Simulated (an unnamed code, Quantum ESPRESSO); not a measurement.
# Lattice dynamics of KBr (Pm-3m) in two programs, part 2 of 4

How does KBr (Pm-3m) vibrate, and is this structure a minimum?

Quantum ESPRESSO 7.5; DFT LDA, scalar-relativistic, plane waves, JTH PAW pseudopotentials.

So far. Step 2 (A probe with smearing): A gap of 3.5 eV opens on this mesh, so the crystal is taken as an insulator; the start stands at -2.6 GPa. Step 4 (Self-consistent run for the response): The cell stands at 0.01 GPa, close enough for phonons. The relaxed cell has a = 3.833 Å (conventional setting).

## Step 5: Phonons on a q mesh

Linear response treats each wavevector in the unit cell, with no supercell; the 2×2×2 mesh fixes the range of the force constants to be had.

ph.in reads:

```
phonons
&INPUTPH
  prefix = 'x'
  outdir = './tmp'
  fildyn = 'x.dyn'
  tr2_ph = 1.0d-18
  epsil  = .true.
  ldisp  = .true.
  nq1    = 2
  nq2    = 2
  nq3    = 2
/
```

Launch:

```console
$ OMP_NUM_THREADS=1 mpirun -n 4 ph.x -nk 4 -in ph.in > ph.out
```

Numbers of over 12 decimals in the logs are rounded to 6 here.

Log:

```text
[banners, grids, parts of the stress and lines that vanish by symmetry left out]
[banner, memory and clock lines left out]
Program PHONON v.7.5

     ./tmp/x.save/

     file K.upf: wavefunction(s)  3S 4S 3P 4P 0D renormalized
     file Br.upf: wavefunction(s)  4S 0S 4P 0P renormalized

     IMPORTANT: XC functional enforced from input :
     Exchange-correlation= PW
                           (   1   4   0   0   0   0   0)
     Any further DFT definition will be discarded
     Please, verify this is what you really want

     G-vector sticks info

     Check: negative core charge=   -0.000017

     negative rho (up, down):  4.301E-05 0.000E+00
     Reading collected, re-writing distributed wavefunctions in ./tmp/

     Dynamical matrices for ( 2, 2, 2)  uniform grid of q-points
     (   4 q-points):
       N         xq(1)         xq(2)         xq(3)
       1   0.000000000   0.000000000   0.000000000
       2   0.000000000   0.000000000  -0.500000000
[...]
Number and degeneracy of irreps per q-point
       N         xq(1)         xq(2)         xq(3)   N irreps
       1   0.000000000   0.000000000   0.000000000       2
        3   3
       2   0.000000000   0.000000000  -0.500000000       4
[...]
3   0.000000000  -0.500000000  -0.500000000       4
[...]
4  -0.500000000  -0.500000000  -0.500000000       2
        3   3

     Calculation of q =    0.0000000   0.0000000   0.0000000

     phonons

     bravais-lattice index     =            0
     lattice parameter (alat)  =       7.2427  a.u.
     unit-cell volume          =     379.9353 (a.u.)^3
     number of atoms/cell      =            2
     number of atomic types    =            2
     kinetic-energy cut-off    =      40.0000  Ry
     charge density cut-off    =     200.0000  Ry
     convergence threshold     =      1.0E-18
     beta                      =       0.7000
     number of iterations used =            4
     Exchange-correlation= PW
                           (   1   4   0   0   0   0   0)

     celldm(1)=    7.24275  celldm(2)=    0.00000  celldm(3)=    0.00000
     celldm(4)=    0.00000  celldm(5)=    0.00000  celldm(6)=    0.00000

     crystal axes: (cart. coord. in units of alat)
               a(1) = (  1.0000  0.0000  0.0000 )
               a(2) = (  0.0000  1.0000  0.0000 )
               a(3) = (  0.0000  0.0000  1.0000 )

     reciprocal axes: (cart. coord. in units 2 pi/alat)
               b(1) = (  1.0000  0.0000  0.0000 )
               b(2) = (  0.0000  1.0000  0.0000 )
               b(3) = (  0.0000  0.0000  1.0000 )

     Atoms inside the unit cell:

     Cartesian axes

     site n.  atom      mass           positions (alat units)
        1  K      39.0983   tau(    1) = (    0.00000    0.00000    0.00000  )
        2  Br     79.9040   tau(    2) = (    0.50000    0.50000    0.50000  )

     Computing dynamical matrix for
                    q = (   0.0000000   0.0000000   0.0000000 )

     49 Sym.Ops. (with q -> -q+G )

     G cutoff =  265.7521  (  18037 G-vectors)     FFT grid: ( 36, 36, 36)
     G cutoff =  212.6017  (  13037 G-vectors)  smooth grid: ( 30, 30, 30)
     number of k points=    20

     PseudoPot. # 1 for K  read from file:
     ./pseudo/K.upf
     Pseudo is Projector augmented-wave + core cor, Zval =  9.0
     Shape of augmentation charge: SINC**2

     PseudoPot. # 2 for Br read from file:
     ./pseudo/Br.upf
     Pseudo is Projector augmented-wave + core cor, Zval =  7.0
     Shape of augmentation charge: BESSEL

     Mode symmetry, O_h (m-3m)  point group:

     Electric field:
     Dielectric constant
     Born effective charges in two ways

     Atomic displacements:
     There are    2 irreducible representations

     Representation     1      3 modes -  To be done

     Representation     2      3 modes -  To be done

     Alpha used in Ewald sum =   2.0000

     negative rho (up, down):  4.301E-05 0.000E+00

     Electric Fields Calculation

      thresh= 1.000E-02 alpha_mix =  0.700 |ddv_scf|^2 =  2.477E-07

      [... iterations left out ...]
      thresh= 5.035E-10 alpha_mix =  0.700 |ddv_scf|^2 =  3.025E-19

     End of electric fields calculation

          Dielectric constant in cartesian axis

          (       3.147080664       0.000000000       0.000000000 )
          (       0.000000000       3.147080664       0.000000000 )
          (       0.000000000       0.000000000       3.147080664 )

          Effective charges (d Force / dE) in cartesian axis without acoustic sum rule applied (asr)

           atom    1  K     Mean Z*:        1.19606
      Ex  (        1.19606        0.00000        0.00000 )
      Ey  (        0.00000        1.19606        0.00000 )
      Ez  (        0.00000        0.00000        1.19606 )
           atom    2  Br    Mean Z*:       -1.20316
      Ex  (       -1.20316        0.00000        0.00000 )
      Ey  (        0.00000       -1.20316        0.00000 )
      Ez  (        0.00000        0.00000       -1.20316 )

          Effective charges Sum: Mean:       -0.00710
             -0.00710        0.00000        0.00000
              0.00000       -0.00710        0.00000
              0.00000        0.00000       -0.00710

          Effective charges (d Force / dE) in cartesian axis with asr applied:
           atom    1  K     Mean Z*:        1.19961
      E*x (        1.19961        0.00000        0.00000 )
      E*y (        0.00000        1.19961        0.00000 )
      E*z (        0.00000        0.00000        1.19961 )
           atom    2  Br    Mean Z*:       -1.19961
      E*x (       -1.19961        0.00000        0.00000 )
      E*y (        0.00000       -1.19961        0.00000 )
      E*z (        0.00000        0.00000       -1.19961 )

     Representation #   1 modes #   1   2   3

     Self-consistent Calculation

[...]
[... iterations left out ...]
[...]
End of self-consistent calculation

     Convergence has been achieved

     Representation #   2 modes #   4   5   6

     Self-consistent Calculation

[...]
End of self-consistent calculation

     Convergence has been achieved

     Number of q in the star =    1
     List of q in the star:
[...]
Dielectric constant in cartesian axis

          (       3.147080664       0.000000000       0.000000000 )
          (       0.000000000       3.147080664       0.000000000 )
          (       0.000000000       0.000000000       3.147080664 )

          Effective charges (d Force / dE) in cartesian axis without acoustic sum rule applied (asr)

           atom    1  K     Mean Z*:        1.19606
      Ex  (        1.19606        0.00000        0.00000 )
      Ey  (        0.00000        1.19606        0.00000 )
      Ez  (        0.00000        0.00000        1.19606 )
           atom    2  Br    Mean Z*:       -1.20316
      Ex  (       -1.20316        0.00000        0.00000 )
      Ey  (        0.00000       -1.20316        0.00000 )
      Ez  (        0.00000        0.00000       -1.20316 )

          Effective charges Sum: Mean:       -0.00710
             -0.00710        0.00000        0.00000
              0.00000       -0.00710        0.00000
              0.00000        0.00000       -0.00710

          Effective charges (d Force / dE) in cartesian axis with asr applied:
           atom    1  K     Mean Z*:        1.19961
      E*x (        1.19961        0.00000        0.00000 )
      E*y (        0.00000        1.19961        0.00000 )
      E*z (        0.00000        0.00000        1.19961 )
           atom    2  Br    Mean Z*:       -1.19961
      E*x (       -1.19961        0.00000        0.00000 )
      E*y (        0.00000       -1.19961        0.00000 )
      E*z (        0.00000        0.00000       -1.19961 )

          Effective charges (d P / du) in cartesian axis

           atom      1K
      Px  (        1.19606        0.00000        0.00000 )
      Py  (        0.00000        1.19606        0.00000 )
      Pz  (        0.00000        0.00000        1.19606 )
           atom      2Br
      Px  (       -1.20316        0.00000        0.00000 )
      Py  (        0.00000       -1.20316        0.00000 )
      Pz  (        0.00000        0.00000       -1.20316 )

     Diagonalizing the dynamical matrix

     q = (    0.000000000   0.000000000   0.000000000 )

 **************************************************************************
     freq (    1) =       0.044338 [THz] =       1.478960 [cm-1]
     freq (    2) =       0.044338 [THz] =       1.478960 [cm-1]
     freq (    3) =       0.044338 [THz] =       1.478960 [cm-1]
     freq (    4) =       3.185646 [THz] =     106.261702 [cm-1]
     freq (    5) =       3.185646 [THz] =     106.261702 [cm-1]
     freq (    6) =       3.185646 [THz] =     106.261702 [cm-1]
 **************************************************************************

     Mode symmetry, O_h (m-3m)  point group:

     freq (   1-   3) =          1.5  [cm-1]   --> T_1u G_15  G_4- I
     freq (   4-   6) =        106.3  [cm-1]   --> T_1u G_15  G_4- I

     Calculation of q =    0.0000000   0.0000000  -0.5000000
     [... set-up and bands at k+q left out ...]

     Mode symmetry, D_4h(4/mmm) point group:

     Atomic displacements:
     There are    4 irreducible representations

[...]
Message from routine init_vloc:
     Interpolation table for Vloc re-allocated

     Alpha used in Ewald sum =   2.0000

     negative rho (up, down):  4.301E-05 0.000E+00

     Representation #   1 mode #   1

[...]
Convergence has been achieved

     Representation #   2 modes #   2   3

[...]
Convergence has been achieved

     Representation #   3 mode #   4

[...]
Convergence has been achieved

     Representation #   4 modes #   5   6

[...]
Convergence has been achieved

     Number of q in the star =    3
     List of q in the star:
[...]
Diagonalizing the dynamical matrix

     q = (    0.000000000   0.000000000  -0.500000000 )

[...]
freq (    1) =       1.732553 [THz] =      57.791750 [cm-1]
     freq (    2) =       1.732553 [THz] =      57.791750 [cm-1]
     freq (    3) =       2.443003 [THz] =      81.489805 [cm-1]
     freq (    4) =       2.443003 [THz] =      81.489805 [cm-1]
     freq (    5) =       3.314497 [THz] =     110.559703 [cm-1]
     freq (    6) =       4.706465 [THz] =     156.990761 [cm-1]
[...]
Mode symmetry, D_4h(4/mmm) point group:

     freq (   1-   2) =         57.8  [cm-1]   --> E_g  X_5  M_5
     freq (   3-   4) =         81.5  [cm-1]   --> E_u  X_5' M_5'
     freq (   5-   5) =        110.6  [cm-1]   --> A_1g X_1  M_1
     freq (   6-   6) =        157.0  [cm-1]   --> A_2u X_4' M_4'

     Calculation of q =    0.0000000  -0.5000000  -0.5000000
     [... set-up and bands at k+q left out ...]

     Mode symmetry, D_4h(4/mmm) point group:

     Atomic displacements:
     There are    4 irreducible representations

[...]
Alpha used in Ewald sum =   2.0000

     negative rho (up, down):  4.301E-05 0.000E+00

     Representation #   1 mode #   1

[...]
Convergence has been achieved

     Representation #   2 mode #   2

[...]
Convergence has been achieved

     Representation #   3 modes #   3   4

[...]
Convergence has been achieved

     Representation #   4 modes #   5   6

[...]
Convergence has been achieved

     Number of q in the star =    3
     List of q in the star:
[...]
3  -0.500000000   0.000000000  -0.500000000

     Diagonalizing the dynamical matrix

     q = (    0.000000000  -0.500000000  -0.500000000 )

[...]
freq (    1) =       1.479332 [THz] =      49.345209 [cm-1]
     freq (    2) =       2.285172 [THz] =      76.225123 [cm-1]
     freq (    3) =       2.564151 [THz] =      85.530886 [cm-1]
     freq (    4) =       2.564151 [THz] =      85.530886 [cm-1]
     freq (    5) =       3.905883 [THz] =     130.286237 [cm-1]
     freq (    6) =       3.905883 [THz] =     130.286237 [cm-1]
[...]
Mode symmetry, D_4h(4/mmm) point group:

     freq (   1-   1) =         49.3  [cm-1]   --> B_1u X_2' M_2'
     freq (   2-   2) =         76.2  [cm-1]   --> A_2u X_4' M_4'
     freq (   3-   4) =         85.5  [cm-1]   --> E_u  X_5' M_5'
     freq (   5-   6) =        130.3  [cm-1]   --> E_u  X_5' M_5'

     Calculation of q =   -0.5000000  -0.5000000  -0.5000000
     [... set-up and bands at k+q left out ...]

     Mode symmetry, O_h (m-3m)  point group:

     Atomic displacements:
     There are    2 irreducible representations

     Representation     1      3 modes -  To be done

     Representation     2      3 modes -  To be done

     Alpha used in Ewald sum =   2.0000

     negative rho (up, down):  4.301E-05 0.000E+00

     Representation #   1 modes #   1   2   3

     Self-consistent Calculation

[...]
[... iterations left out ...]
[...]
End of self-consistent calculation

     Convergence has been achieved

     Representation #   2 modes #   4   5   6

     Self-consistent Calculation

      thresh= 1.000E-02 alpha_mix =  0.700 |ddv_scf|^2 =  2.082E-06

      [... iterations left out ...]
      thresh= 2.603E-10 alpha_mix =  0.700 |ddv_scf|^2 =  7.670E-21

     End of self-consistent calculation

     Convergence has been achieved

     Number of q in the star =    1
     List of q in the star:
          1  -0.500000000  -0.500000000  -0.500000000

     Diagonalizing the dynamical matrix

     q = (   -0.500000000  -0.500000000  -0.500000000 )

 **************************************************************************
     freq (    1) =       2.892522 [THz] =      96.484164 [cm-1]
     freq (    2) =       2.892522 [THz] =      96.484164 [cm-1]
     freq (    3) =       2.892522 [THz] =      96.484164 [cm-1]
     freq (    4) =       3.527656 [THz] =     117.669948 [cm-1]
     freq (    5) =       3.527656 [THz] =     117.669948 [cm-1]
     freq (    6) =       3.527656 [THz] =     117.669948 [cm-1]
 **************************************************************************

     Mode symmetry, O_h (m-3m)  point group:

     freq (   1-   3) =         96.5  [cm-1]   --> T_2g G_25' G_5+
     freq (   4-   6) =        117.7  [cm-1]   --> T_1u G_15  G_4-
```

Read from the output:

```
miss of the charge sum rule                                        : 0.007100 e
largest acoustic frequency at the zone centre before the sum rule  : 1.48 cm⁻¹
highest optical zone-centre mode (no LO-TO term)                   : 106.3 cm⁻¹
lowest optical zone-centre mode                                    : 106.3 cm⁻¹
mean high-frequency dielectric constant                            : 3.147
largest Born charge in size (third of the trace)                   : 1.203 e
lowest mode on the q mesh (acoustic ones at the zone centre apart) : 49.35 cm⁻¹
```

Frequencies (cm⁻¹) at each irreducible wavevector; negative means imaginary. Frequencies by wavevector:

```
 q (fractions)  star  mode 1  mode 2  mode 3  mode 4  mode 5  mode 6
         0 0 0     1    1.48    1.48    1.48   106.3   106.3   106.3
      0 0 -0.5     3   57.79   57.79   81.49   81.49   110.6     157
   0 -0.5 -0.5     3   49.35   76.23   85.53   85.53   130.3   130.3
-0.5 -0.5 -0.5     1   96.48   96.48   96.48   117.7   117.7   117.7
```

Optical modes; normalised displacements of the dynamical-matrix file. The modes at Γ (shares of kinetic energy by element, %):

```
mode  frequency (cm⁻¹)  symmetry  K %  Br %
   1             106.3       T1u   67    33
   2             106.3       T1u   67    33
   3             106.3       T1u   67    33
```

Displacements in mode 1 (106.3 cm⁻¹), the largest set to 1:
```
K1   0.00  0.00 -1.00
Br2  0.00  0.00  0.49
```

Born charge (rows field, columns displacement), before the sum rule (e), principal values of the symmetric part by kind of site:

```
atom  atoms with these values    low  middle   high   mean
  K1                        1   1.20    1.20   1.20   1.20
 Br2                        1  -1.20   -1.20  -1.20  -1.20
```

In full for K1:

```
1.20 0.00 0.00
0.00 1.20 0.00
0.00 0.00 1.20
```

High-frequency dielectric tensor:

```
3.15 0.00 0.00
0.00 3.15 0.00
0.00 0.00 3.15
```

The acoustic modes at Γ come out as far as 1.5 cm⁻¹ from zero, where they should vanish, a small numerical error; the Born charges miss their sum rule by 0.0071 e, which is good.

## Step 6: Force constants in real space

The dynamical matrices of the mesh are Fourier-transformed to force constants in real space, after the long-range dipole part is taken out.

q2r.in reads:

```
&INPUT
  fildyn = 'x.dyn'
  zasr   = 'crystal'
  flfrc  = 'x.fc'
/
```

Launch:

```console
$ q2r.x < q2r.in > q2r.out
```

Log:

```text
[banners, grids, parts of the stress and lines that vanish by symmetry left out]
[banner, memory and clock lines left out]
Program Q2R v.7.5

  reading grid info from file x.dyn0

  reading force constants from file x.dyn1
 macroscopic fields = T
   3.14708   0.00000   0.00000
   0.00000   3.14708   0.00000
[...]
na=            1
[...]
na=            2
[...]
0.00000  -1.20316   0.00000
   0.00000   0.00000  -1.20316
  Norm of the difference between old and new effective charges:    0.0087015
  alpha Ewald:    1.328760
  nqs=            1
 q=   0.00000000  0.00000000  0.00000000
  reading force constants from file x.dyn2
  alpha Ewald:    1.328760
  nqs=            3
 q=   0.00000000  0.00000000 -0.50000000
[...]
reading force constants from file x.dyn3
  alpha Ewald:    1.328760
  nqs=            3
[...]
q=  -0.50000000  0.00000000 -0.50000000
  reading force constants from file x.dyn4
  alpha Ewald:    1.328760
  nqs=            1
 q=  -0.50000000 -0.50000000 -0.50000000

      q-space grid ok, #points =    8

      fft-check success (sum of imaginary terms < 10^-12)
```

## Step 7: Dispersion

From the force constants any wavevector is cheap; points of the mesh come back as solved, but for the sum rule and, in polar crystals, the LO-TO term at Γ; the rest is interpolation.

matdyn.in reads:

```
&INPUT
  asr              = 'crystal'
  flfrc            = 'x.fc'
  flfrq            = 'x.freq'
  flvec            = 'x.modes'
  q_in_band_form   = .true.
  q_in_cryst_coord = .true.
/
8
  0.0000000   0.0000000   0.0000000  12  ! GAMMA
  0.0000000   0.5000000   0.0000000  12  ! X
  0.5000000   0.5000000   0.0000000  12  ! M
  0.0000000   0.0000000   0.0000000  12  ! GAMMA
  0.5000000   0.5000000   0.5000000  12  ! R
  0.0000000   0.5000000   0.0000000   1  ! X
  0.5000000   0.5000000   0.5000000  12  ! R
  0.5000000   0.5000000   0.0000000   1  ! M
```

Launch:

```console
$ matdyn.x -in matdyn.in > matdyn.out
```

Log:

```text
[banner, memory and clock lines left out]
Program MATDYN v.7.5

 mass for atomic type   1 not given; uses mass from file x.fc
 mass for atomic type   2 not given; uses mass from file x.fc
 Norm of the difference between old and new effective charges:    8.297e-17

 Norm of the difference between old and new force-constants:   1.3084e-05
```

This step gave:

| Item | Value |
| --- | --- |
| lowest frequency on the path | 0 cm⁻¹ |

Matdyn.x, sum rule crystal. The phonon branches at the labelled points (cm⁻¹):

```
    point  branch 1  branch 2  branch 3  branch 4  branch 5  branch 6
        Γ         0         0         0       106       106       163
  halfway        34        34        74        97        97       162
        X        58        58        82        82       111       157
  halfway        54        79        79        92       115       141
        M        49        76        86        86       130       130
  halfway        42        60        88        90       122       138
        Γ         0         0         0       106       106       163
  halfway        66        66        91       112       112       124
        R        96        96        96       118       118       118
  halfway        77        77        89        98       115       132
        X        58        58        82        82       111       157
jump to R        96        96        96       118       118       118
  halfway        77        89        89        99       125       125
        M        49        76        86        86       130       130
```

The phonon branches as a text plot (rows in cm⁻¹):

```
    159 |********               *****                    *
    153 |        **           **     *                 **
    146 |          *         *
    139 |           *                 *              **
    132 |            *****  *          *            *          **
    125 |            **  ****           *        ***        ***
    119 |           *        *           ***********      **
    112 |      *****          ***    ******     **  ****** *
    105 |***                    *****             **        *
     98 |   * *           *** **              **    *     *  *
     92 |    *     ***   *   *          ******* *******    ****
     85 |    ****** ****** **          *   *      **   ***  * ***
     78 |        **********  *            *        **        * **
     71 |   *              *          *  *           **
     64 |        **         * *         *             **      *
     58 |      *****                 * *               ***
     51 |  *  *     ******** * *                               **
     44 |                   * *       *
     37 |    *               *  *   **
     31 |   *                 **
     24 | **                   **  **
     17 |                       **
     10 |**                      * *
      3 |*                        *
         Γ      X      M          Γ            R        X|R     M
```

All branches are real along the path.

[end of part 2 of 4]

[Host names and launcher messages were left out of these logs when they were recorded.]

[Logs are printed without paths, hosts, clocks, repeated set-up lines and the standing remarks that a program may print on its own settings, such as how far it seeks lower states.]

[Hosts, paths, dates, database ids (printed as entryN), source tags and the programs' standing remarks are cut or masked in the printed files.]
